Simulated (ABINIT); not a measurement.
# CsPbCl3 (R32): G0W0 with and without spin-orbit coupling, part 2 of 2

Aim: spinor G0W0 for CsPbCl3 (R32) beside the scalar-relativistic result.

ABINIT 10.8.3; PBEsol and many-body steps on it, plane waves. Known limits of the many-body steps: not at the basis limit; screening head approximate; no spin-orbit coupling in some runs; coarse k mesh.

So far. Step 4 (Scalar-relativistic): The gap on the mesh goes from 2.04 eV to 3.45 eV, a correction of +1.42 eV. Step 5 (Empty states on the mesh, 2×2×2 mesh, 252 bands): On this mesh the gap is 0.821 eV.

## (7) With spin-orbit coupling

This step: G0W0 on PBEsol with spin-orbit coupling, plane waves, norm-conserving pseudopotentials.

Input file run.abi:

```
acell 3*1.0 Angstrom
rprim 
  4.003155115600 2.311222683600 3.295555457400
  -4.003155115600 2.311222683600 3.295555457400
  0.000000000000 -4.622445367199 3.295555457400
ntypat 3
znucl 55 82 17
natom 5
typat 1 2 3 3 3
xred 
  0.500000000000 0.500000000000 0.500000000000
  0.000000000000 -0.000000000000 0.000000000000
  0.500000000000 0.018600300000 0.981399700000
  0.018600300000 0.981399700000 0.500000000000
  0.981399700000 0.500000000000 0.018600300000
pp_dirpath "pseudos"
pseudos "Cs.upf, Pb.upf, Cl.upf"
ecut 32
nspinor 2
ngkpt 2 2 2
nshiftk 1
shiftk 0 0 0
kptopt 1
chksymbreak 0
istwfk *1
occopt 1
irdwfk 1
optdriver 4
nband 230
gwcalctyp 0
ecutsigx 32
symsigma 0
nkptgw 2
kptgw 
  0.5000000000 0.5000000000 0.5000000000
  0.0000000000 0.0000000000 0.0000000000
bdgw 
  49 56
  49 56
ecuteps 3.6
irdscr 1
ppmodel 1
indata_prefix "in"
outdata_prefix "out"
tmpdata_prefix "tmp"
```

Started as:

```sh
> OMP_NUM_THREADS=1 mpirun -n 4 abinit run.abi > log
```

Numbers of over 12 decimals in the logs are rounded to 6 here.

The log of the run:

```text
.Version 10.8.3 of ABINIT. v10.8.2 released Aug 2026.

 Symmetries : space group R3 2 (#155); Bravais hR (rhombohedral)
[... echo of the input left out ...]
== DATASET  1 ==================================================================
-   mpi_nproc: 4, omp_nthreads: 1 (-1 if OMP is not activated)

--- !DatasetInfo
iteration_state: {dtset: 1, }
dimensions: {natom: 5, nkpt: 4, mband: 230, nsppol: 1, nspinor: 2, nspden: 1, mpw: 10731, }
cutoff_energies: {ecut:  32.0, pawecutdg:  -1.0, }
electrons: {nelect:   5.20000000E+01, charge:   0.00000000E+00, occopt:   1.00000000E+00, tsmear:   1.00000000E-02, }

 SIGMA: Calculation of the GW corrections

 Based on a program developped by R.W. Godby, V. Olevano, G. Onida, and L. Reining.
 Incorporated in ABINIT by V. Olevano, G.-M. Rignanese, and M. Torrent.
.Using double precision arithmetic ; gwpc =  8

[... cell and pseudopotentials left out ...]
--------------------------------------------------------------------------------

 ==== K-mesh for the wavefunctions ====
 Number of points in the irreducible wedge :     4
[... list of points left out ...]
 Together with  6 symmetry operations and time-reversal symmetry
 yields     8 points in the full Brillouin Zone.

 ==== Q-mesh for screening function ====
 Number of points in the irreducible wedge :     4
[... list of points left out ...]
 Together with  6 symmetry operations and time-reversal symmetry
 yields     8 points in the full Brillouin Zone.

 vcoul_init : cutoff-mode = AUXILIARY_FUNCTION
 q-points for optical limit:   1
     1)      0.000010    0.000020    0.000030
 setmesh: FFT mesh size selected  =    60x   60x   60
          total number of points  =       216000

 Number of electrons calculated from density =   52.0000; Expected =   52.0000
[...]
number of omega for Sigma on real axis              0
 max omega for Sigma on real axis  [eV]           0.00
 zcut for avoiding poles [eV]                     0.10

 EPSILON^-1 parameters (SCR file):
 dimension of the eps^-1 matrix on file            413
 dimension of the eps^-1 matrix used               413
 number of plane-waves for wavefunctions         10731
 number of bands                                   230
 number of q-points in IBZ                           4
 number of frequencies                               2
 number of real frequencies                          1
 number of imag frequencies                          1

 matrix elements of self-energy operator (all in [eV])

 Perturbative Calculation

--- !SelfEnergy_ee
iteration_state: {dtset: 1, }
kpoint     : [   0.500,    0.500,    0.500, ]
spin       : 1
KS_gap     :    0.821
QP_gap     :    2.169
Delta_QP_KS:    1.348
data: !SigmaeeData |
     Band     E0 <VxcDFT>   SigX SigC(E0)      Z dSigC/dE  Sig(E)    E-E0       E
       49   0.287 -14.060 -18.403   3.453   0.764  -0.309 -14.740  -0.681  -0.393
       50   0.287 -14.060 -18.403   3.453   0.764  -0.309 -14.740  -0.681  -0.393
       51   2.180 -15.502 -17.851   2.247   0.785  -0.274 -15.582  -0.080   2.100
[...]
--- !SelfEnergy_ee
iteration_state: {dtset: 1, }
kpoint     : [   0.000,    0.000,    0.000, ]
spin       : 1
KS_gap     :    5.623
QP_gap     :    6.738
Delta_QP_KS:    1.115
data: !SigmaeeData |
     Band     E0 <VxcDFT>   SigX SigC(E0)      Z dSigC/dE  Sig(E)    E-E0       E
[...]
55   6.597  -9.027  -4.886  -3.032   0.819  -0.222  -8.118   0.908   7.506
       56   6.597  -9.027  -4.886  -3.032   0.819  -0.222  -8.119   0.908   7.505

== END DATASET(S) ==============================================================
================================================================================

 -outvars: echo values of variables after computation  --------
           etotal      0.0000000000E+00
            nband         230
             nkpt           4
          spgroup         155
 [... the other variables as echoed above ...]

 Calculation completed.
```

It took 2.6 min on 4 MPI ranks of Arm Neoverse V1, shared host; peak memory 2.9 GiB; 10 min of CPU time.

Numbers from this step:

```yaml
g0w0_gap_on_the_points_computed: 2.169 eV
starting_gap_on_the_mesh: 0.8212 eV
k_of_the_valence_top: 0.5, 0.5, 0.5
k_of_the_conduction_bottom: 0.5, 0.5, 0.5
z_at_the_valence_top: 0.785
z_at_the_conduction_bottom: 0.812
least_direct_g0w0_gap_on_the_computed_points: 2.169 eV
```

Against G0W0 in ABINIT (2×2×2 mesh, 115 bands, screening to 98 eV, Godby-Needs plasmon pole), the gap moves by −1.284 eV.

## (8) The runs together

Times are wall times on 4 MPI ranks of Arm Neoverse V1, shared host, good to a factor of about two. A run's time includes the screening step that it read.

| run | mesh | bands | screening cutoff (eV) | DFT gap (eV) | gap on the mesh (eV) | direct (eV) | ε∞ used | time |
| --- | --- | --- | --- | --- | --- | --- | --- | --- |
| scalar-relativistic | 2×2×2 | 115 | 98 | 2.037 | 3.453 | 3.453 | 6.83 | 37 s |
| with spin-orbit coupling | 2×2×2 | 230 | 98 | 0.821 | 2.169 | 2.169 | 16.11 | 4.9 min |

## (9) Outcome

```json
{
  "scalar-relativistic": "3.453 eV",
  "with spin-orbit coupling": "2.169 eV",
  "known limits": "not at the basis limit; screening head approximate; no spin-orbit coupling in some runs; coarse k mesh"
}
```

In words: With spin-orbit coupling: −1.284 eV against scalar-relativistic, −1.216 eV of it in the start. Bands and cutoff are finite, so the gap is not at the basis limit. The miss can reach some tenths of an eV and take either sign; the mesh is an error of its own. In the G0W0 runs levels were corrected at 2 k points alone, so a gap called «on the mesh» is the least over those, and an edge elsewhere would be missed. The 2×2×2 mesh is coarse for this cell, which bears on the long-range parts of exchange and screening. Where an edge is built on 6p states of lead, bismuth or thallium, scalar-relativistic gaps usually stand too wide, by a few tenths to over one eV. The long-wavelength limit of the screening leaves out the non-local commutator, which shifts ε∞.

[Paths, hosts, dates, memory and timing lines, banners, echoed tables and standing remarks are left out of the program output.]

[Logs are printed without paths, hosts, clocks, repeated set-up lines and the standing remarks that a program may print on its own settings, such as how far it seeks lower states.]

[Runs of the session that timed out or met a known fault of the program may be left out.]

[Hosts, paths, dates, database ids (printed as entryN), source tags and the programs' standing remarks are cut or masked in the printed files.]

[G0W0 gaps are taken among the corrected bands and points alone; a level outside them can change the order at an edge.]

[Where the unnamed code stands beside ABINIT at settings called matched, ABINIT's density can come from a denser mesh and the files from another edition; pairs whose starting gaps differed by over 0.03 eV were left out, so agreement reads better than it is.]
